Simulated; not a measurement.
**ZrO2 (Cubic zirconia): optical spectrum from first principles**

Wanted: where ZrO2 (Cubic zirconia) starts to absorb, how strongly, and its refractive index. The cell comes from an older database entry, whose edges can differ from later determinations, mostly by under a per cent.

Program: an electronic-structure code. Level of theory: DFT, PBE, plane-wave PAW, default files, scalar-relativistic, independent-particle optical response without local fields. Results are calculated unless marked as measured.

Report form: the programs' logs are mostly left out.

The database entry behind the starting cell differs from later determinations by our own check (about 0.5 % short), so it need not match the best structure at ambient conditions.

### 1. The starting structure

It takes space group Fm-3m (No. 225, cubic). The conventional cell has a = 5.070 Å, b = 5.070 Å, c = 5.070 Å, α = 90.00°, β = 90.00°, γ = 90.00°. Nearest to Zr lie 8 O at 2.20 Å. Nearest to O lie 4 Zr at 2.20 Å. Farther neighbours and most contacts between anions are not listed.

### 2. Ground state and bands

The self-consistent density comes first; it also tells whether there is a gap, which decides the occupations and the need for a Drude term.

This step: DFT, PBE, plane-wave PAW, default files, scalar-relativistic, ground state.

input.yaml

```yaml
crystal:
  lattice:
    - [0.0, 2.535, 2.535]
    - [2.535, 0.0, 2.535]
    - [2.535, 2.535, 0.0]
  atoms:
    - { symbol: Zr, position: [0.0, 0.0, 0.0] }
    - { symbol: O, position: [0.75, 0.75, 0.75] }
    - { symbol: O, position: [0.25, 0.25, 0.25] }
kpoints:
  mp_grid: { grid: [8, 8, 8] }
  band_path:
    path:
      - [[0.0, 0.0, 0.0], [0.5, 0.0, 0.5], [0.5, 0.25, 0.75], [0.375, 0.375, 0.75], [0.0, 0.0, 0.0], [0.5, 0.5, 0.5], [0.625, 0.25, 0.625], [0.5, 0.25, 0.75], [0.5, 0.5, 0.5], [0.375, 0.375, 0.75]]
      - [[0.625, 0.25, 0.625], [0.5, 0.0, 0.5]]
    npoints: 6
scf:
  occupations: { method: fermi_dirac, width: 0.05 }
  n_extra_bands: 7
hamiltonian:
  xc: pbe
  pseudopotentials: { kind: paw }
output:
  forces: true
  stress: true
  populations: true
  write_bands: true
  write_density: true
  write_potential: true
  elf: true
  volumetric_format: npy
```

Command:

```
dft run input.yaml --threads 4 --pin off --max-ram 8192MiB --backend cpu --events-out ev --progress --plain --runs-dir out
```

Elapsed: 0.49 s, on 4 threads of AMD EPYC 9R14 (Zen 4), shared host; peak memory 0.38 GiB; 1.4 s of CPU time.

This step gave:

* free energy: -5323.8017 eV
* Fermi energy: 14.06 eV
* gap by band count: 3.393 eV
* electrons: 24
* symmetry operations: 48
* pressure: 6.759 GPa
* gap on the k-mesh: 3.393 eV
* volume: 32.58 Å³
* gap on the path: 3.393 eV
* least direct gap on the path: 3.844 eV

There is a gap, 3.39 eV on the path, so no carriers' term is needed. The cell is left with a pressure of 6.8 GPa, as it stands unrelaxed at this level.

Electronic bands along the path, in eV, zero at the Fermi level; v1 is the highest filled band, c1 the lowest empty one:

```csv
point,v4,v3,v2,v1,c1,c2,c3,c4
Γ,-7.01,-2.25,-2.25,-2.25,1.68,1.68,4.95,7.79
halfway,-5.49,-4.78,-2.29,-2.29,2.31,2.53,6.31,6.31
X,-4.88,-3.24,-3.24,-1.72,2.13,3.08,4.22,5.67
halfway,-4.66,-3.51,-3.18,-1.81,2.40,3.07,4.32,5.28
W,-4.11,-4.11,-3.11,-1.92,2.78,2.93,4.68,4.68
halfway,-4.47,-3.96,-3.01,-2.00,2.54,3.03,4.55,4.96
K,-4.81,-3.95,-2.93,-2.05,2.36,3.09,4.55,5.09
halfway,-4.84,-4.17,-3.85,-2.19,2.16,2.84,5.27,5.95
Γ,-7.01,-2.25,-2.25,-2.25,1.68,1.68,4.95,7.79
halfway,-5.58,-3.35,-3.03,-3.03,2.39,2.39,5.20,7.12
L,-4.26,-4.20,-3.37,-3.37,2.33,2.33,4.47,6.87
halfway,-5.16,-3.68,-3.29,-2.83,2.37,2.71,4.51,5.91
U,-4.81,-3.95,-2.93,-2.05,2.36,3.09,4.55,5.09
halfway,-4.47,-3.96,-3.01,-2.00,2.54,3.03,4.55,4.96
W,-4.11,-4.11,-3.11,-1.92,2.78,2.93,4.68,4.68
halfway,-5.05,-3.76,-3.03,-2.82,2.46,2.73,4.53,5.72
L,-4.26,-4.20,-3.37,-3.37,2.33,2.33,4.47,6.87
halfway,-5.16,-3.68,-3.29,-2.83,2.37,2.71,4.51,5.91
K,-4.81,-3.95,-2.93,-2.05,2.36,3.09,4.55,5.09
jump to U,-4.81,-3.95,-2.93,-2.05,2.36,3.09,4.55,5.09
halfway,-4.87,-3.44,-3.15,-1.78,2.26,3.08,4.28,5.44
X,-4.88,-3.24,-3.24,-1.72,2.13,3.08,4.22,5.67
```

ELF in the ac plane of a cell with a along [110], b along [-110] and c along [001] of the cube at fractional y = 0.000, with atoms of Zr and O within 0.2 Å of it. It is the smooth field of the valence electrons, not physical close to the nuclei.

Ten even steps from '_' (0.01) to '@' (0.78), each cell a mean:
```
**@@**::====--==%%##**@@**::====--==%%##
@@%%--**@@@@%%==**@@@@%%--**@@@@%%==**@@
==::==@@@@##@@##::--==::==@@@@##@@##::--
__..**@@##**@@%%--____..**@@##**@@%%--__
__..++@@@@@@@@##::____..++@@@@@@@@##::__
____--**##%%##==..______--**##%%##==..__
______..::::....__________..::::....____
____..--====--::________..--====--::____
____==%%@@@@@@**::______==%%@@@@@@**::__
__..**@@@@##@@%%--____..**@@@@##@@%%--__
....++@@##**@@%%::......++@@##**@@%%::..
##++==%%@@@@@@++--**##++==%%@@@@@@++--**
%%@@++==##%%++--%%@@%%@@++==##%%++--%%@@
--%%##....::..==@@++--%%##....::..==@@++
```

Valence density in the ac plane of a cell with a along [110], b along [-110] and c along [001] of the cube at fractional y = 0.000, with atoms of Zr and O within 0.2 Å of it. It is the smooth field of the valence electrons, not physical close to the nuclei.

Ten even steps from '_' (0.0 e/Å³) to '@' (6.8 e/Å³), each cell a mean:
```
++==..__________--++++==..__________--++
--::__..::::..__..----::__..::::..__..--
______::**%%==..__________::**%%==..____
______::%%@@++..__________::%%@@++..____
______..==++::____________..==++::______
________....________________....________
________________________________________
________________________________________
________::::..______________::::..______
______::**##--____________::**##--______
______::%%@@++..__________::%%@@++..____
....__..==++::____......__..==++::____..
++--..__....____::==++--..__....____::==
==++::________..--++==++::________..--++
```

### 3. Spectrum

The spectrum is a sum over vertical transitions between filled and empty bands at the fixed density, so many empty bands are needed.

This step: DFT, PBE, plane-wave PAW, default files, scalar-relativistic, independent-particle optical response without local fields.

input.yaml, the sections that differ from step 2:

```yaml
kpoints:
  mp_grid: { grid: [8, 8, 8] }
scf:
  occupations: { method: fixed }
output:
  optics:
    e_range: [0, 22]
    de: 0.05
    sigma: 0.1
    nscf_kmesh: { grid: [12, 12, 12] }
    bands: { spectra_wanted_up_to: 22 }
# crystal, hamiltonian: as in step 2
```

It took 4.9 s on 4 threads; peak memory 0.84 GiB; 17 s of CPU time.

This step gave:

| Item | Value |
| --- | --- |
| electronic dielectric constant ε∞, mean over x, y and z (by symmetry where fewer were run) | 5.901 |
| absorption onset, first axis (α over 10⁴ cm⁻¹, or the direct gap if that lies higher) | 3.854 eV |
| main peak of Im epsilon, first axis | 8.655 eV |
| centre of weight of the strongest loss peak in the window | 13.51 eV |
| least direct gap on the mesh | 3.844 eV |
| bands summed | 34 |
| spectra valid up to | 33.86 eV |
| program's estimate of the k-sum error in Im epsilon | 0.92 % |
| electrons in the f-sum | 17.49 |

Im ε, any direction against photon energy; read off at these points:

photon energy (eV), Im ε, any direction and a bar:
```
      3.0        0.0 
      4.0        1.4 ###
      5.0        3.9 ##########
      6.0        5.1 ############
      7.0        6.9 #################
      8.0       12.1 ##############################
      8.2       12.3 ##############################
      8.6       12.1 #############################
      9.0        7.4 ##################
     10.0        4.4 ###########
     10.6        4.5 ###########
     11.0        3.5 ########
     12.0        1.6 ####
     13.0        0.4 #
     14.0        0.4 #
     15.0        0.8 ##
     16.0        1.0 ##
     17.0        0.6 #
     18.0        0.5 #
     19.0        2.0 #####
     20.0        2.2 #####
     20.5        3.1 #######
     21.0        2.5 ######
     22.0        1.7 ####
```

Re ε, any direction against photon energy:

photon energy (eV), Re ε, any direction and a bar from the least value:
```
        0        5.9 #####################
        1        6.0 #####################
        2        6.3 ######################
        3        7.1 #######################
        4       10.3 ##############################
        5        8.3 ##########################
        6        7.9 #########################
        7        8.8 ###########################
        8        3.6 ################
        9       -4.3 
       10       -1.8 #####
       11       -2.4 ####
       12       -1.5 ######
       13       -0.7 #######
       14        0.5 ##########
       15        0.9 ###########
       16        1.0 ###########
       17        0.9 ###########
       18        1.8 #############
       19        2.1 #############
       20        1.9 #############
       21        0.3 ##########
       22        0.1 #########
```

Values under 1 per cm are given as 1. The absorption coefficient, any direction by photon energy:

```csv
photon energy (eV),"absorption coefficient, any direction (1/cm)"
0.00,1
1.00,1
2.00,1
3.00,1
4.00,86607
5.00,3.4e5
6.00,5.3e5
7.00,7.7e5
8.00,1.7e6
9.00,2.3e6
10.00,1.8e6
11.00,2.0e6
12.00,1.6e6
13.00,1.2e6
14.00,3.8e5
15.00,5.9e5
16.00,7.3e5
17.00,5.3e5
18.00,3.5e5
19.00,1.2e6
20.00,1.4e6
21.00,2.2e6
22.00,1.9e6
```

The loss function −Im 1/ε at q → 0, any direction has structure finer than the step of the table below, so its rows give means over 1 eV, whole bins alone (the curve runs from 0 to 22 eV). Peaks (eV: height): 13.5: 3.33.

The loss function −Im 1/ε at q → 0, any direction by energy loss; means over each step:

```csv
energy loss (eV),"loss function −Im 1/ε at q → 0, any direction"
3,0
4,0.0164
5,0.0483
6,0.0622
7,0.0627
8,0.0778
9,0.108
10,0.198
11,0.203
12,0.305
13,1.06
14,1.29
15,0.544
16,0.507
17,0.537
18,0.171
19,0.235
20,0.268
21,0.385
```

The refractive index n and extinction k by photon energy:

```csv
photon energy (eV),n,k
0,2.43,0
1,2.45,0
2,2.51,0
3,2.66,0
4,3.21,0.214
5,2.96,0.664
6,2.94,0.865
7,3.16,1.09
8,2.85,2.13
9,1.46,2.54
10,1.22,1.82
11,0.954,1.83
12,0.587,1.34
13,0.228,0.882
14,0.778,0.265
15,1.02,0.386
16,1.11,0.452
17,0.990,0.305
18,1.37,0.189
19,1.57,0.635
20,1.55,0.696
21,1.20,1.06
22,0.945,0.874
```

At chosen wavelengths:

```csv
wavelength (nm),n,k,R (%),1/α
800,2.48,0.000,18.1,over 1 mm
633,2.51,0.000,18.5,over 1 mm
450,2.61,0.000,19.9,over 1 mm
405,2.67,0.000,20.7,over 1 mm
365,2.77,0.000,22.0,over 1 mm
248,2.96,0.664,26.5,30 nm
193,2.87,1.011,28.3,15 nm
```

Rows near the edge hang on the gap, which this functional as a rule makes too small, and phonon-assisted absorption is left out.

A film 1 µm thick would pass 68 % of daylight and look colourless, dimmed by reflection in transmission (x = 0.315, y = 0.331).

The f-sum over the summed bands holds 17.5 of the cell's 24 electrons outside the frozen cores, 12 of which lie in bands more than 12 eV below the Fermi level, whose transitions come at higher energies. Up to 22 eV the strength has a mean oscillator energy of 9.2 eV, close to the main peak.

### 4. Static response with local fields

A static field by perturbation theory: the induced potential is included, and the Born charges come with it.

This step: DFT, PBE, plane-wave PAW, default files, scalar-relativistic, static field response by perturbation theory with local fields.

input.yaml, the sections that differ from step 3:

```yaml
dielectric: {}
# crystal, kpoints, scf, hamiltonian: as in step 3
# output: removed
```

The job ended after 2.3 s (4 threads; peak memory 0.44 GiB; 7.6 s of CPU time).

Read-outs, printed or worked out from the files:

- electronic dielectric constant ε∞, mean over x, y and z (by symmetry where fewer were run): 5.777

ε∞ with local fields:

```
5.78 0.00 0.00
0.00 5.78 0.00
0.00 0.00 5.78
```

Diagonal elements. Born, by row:

```csv
atom,Z*xx (e),Z*yy (e),Z*zz (e)
Zr1,5.751,5.751,5.751
O2,-2.876,-2.876,-2.876
O3,-2.876,-2.876,-2.876
```

Mean Born charges are Zr +5.75 and O -2.88, against formal valences of +4 and -2. That of Zr exceeds its valence by 44 %, the mark of charge moving along hybridised bonds as the atoms shift.

### 5. Results

```json
{"gap on the path": "3.39 eV", "least direct gap on the path": "3.84 eV", "electronic dielectric constant ε∞, mean over x, y and z (by symmetry where fewer were run) (independent particles)": "5.90", "absorption onset, first axis (α over 10⁴ cm⁻¹, or the direct gap if that lies higher)": "3.85 eV", "main peak of Im epsilon, first axis": "8.66 eV", "centre of weight of the strongest loss peak in the window, first axis": "13.5 eV", "electronic dielectric constant ε∞, mean over x, y and z (by symmetry where fewer were run) (static response with local fields)": "5.78"}
```

At this level (PBE, independent particles) ZrO2 has ε∞ = 5.90 (5.78 with local fields) and n = 2.44 at 1550 nm; absorption sets in near 3.9 eV, and Im ε peaks at 8.7 eV. The gap is indirect (3.39 eV), so absorption without phonons can begin only at the direct gap of 3.84 eV. Absorption passes 10⁴ cm⁻¹ from the direct gap on, 3.84 eV, in the ultraviolet, so the visible is passed. The strongest loss structure up to 22 eV has its centre of weight at 13.5 eV; a free-electron gas of the 17.5 electrons in the f-sum would put its plasmon at 27.2 eV. Distinct maxima of Im ε, read by a parabola through the highest points, lie at 5.44 eV (5.1), 8.21 eV (12), 8.66 eV (13) and 10.62 eV (4.5). The f-sum over the summed bands holds 17.5 of the cell's 24 electrons outside the frozen cores, 12 of which lie in bands more than 12 eV below the Fermi level, whose transitions come at higher energies. Up to 22 eV the strength has a mean oscillator energy of 9.2 eV, close to the main peak. A film 1 µm thick would pass 68 % of daylight and look colourless, dimmed by reflection in transmission (x = 0.315, y = 0.331). With local fields and the functional's kernel the static response is 5.78 against 5.90 for independent particles (-2 %). In the base spectrum excitons and phonon-assisted transitions are missing, and so are local fields; PBE gaps are as a rule too small, which pulls the onset down and ε∞ up. In the base run ε includes the program's bounded estimate of what the bands above those summed add.

[Logs are printed without paths, hosts, clocks, repeated set-up lines and the standing remarks that a program may print on its own settings, such as how far it seeks lower states.]

[Hosts, paths, dates, database ids (printed as entryN), source tags and the programs' standing remarks are cut or masked in the printed files.]
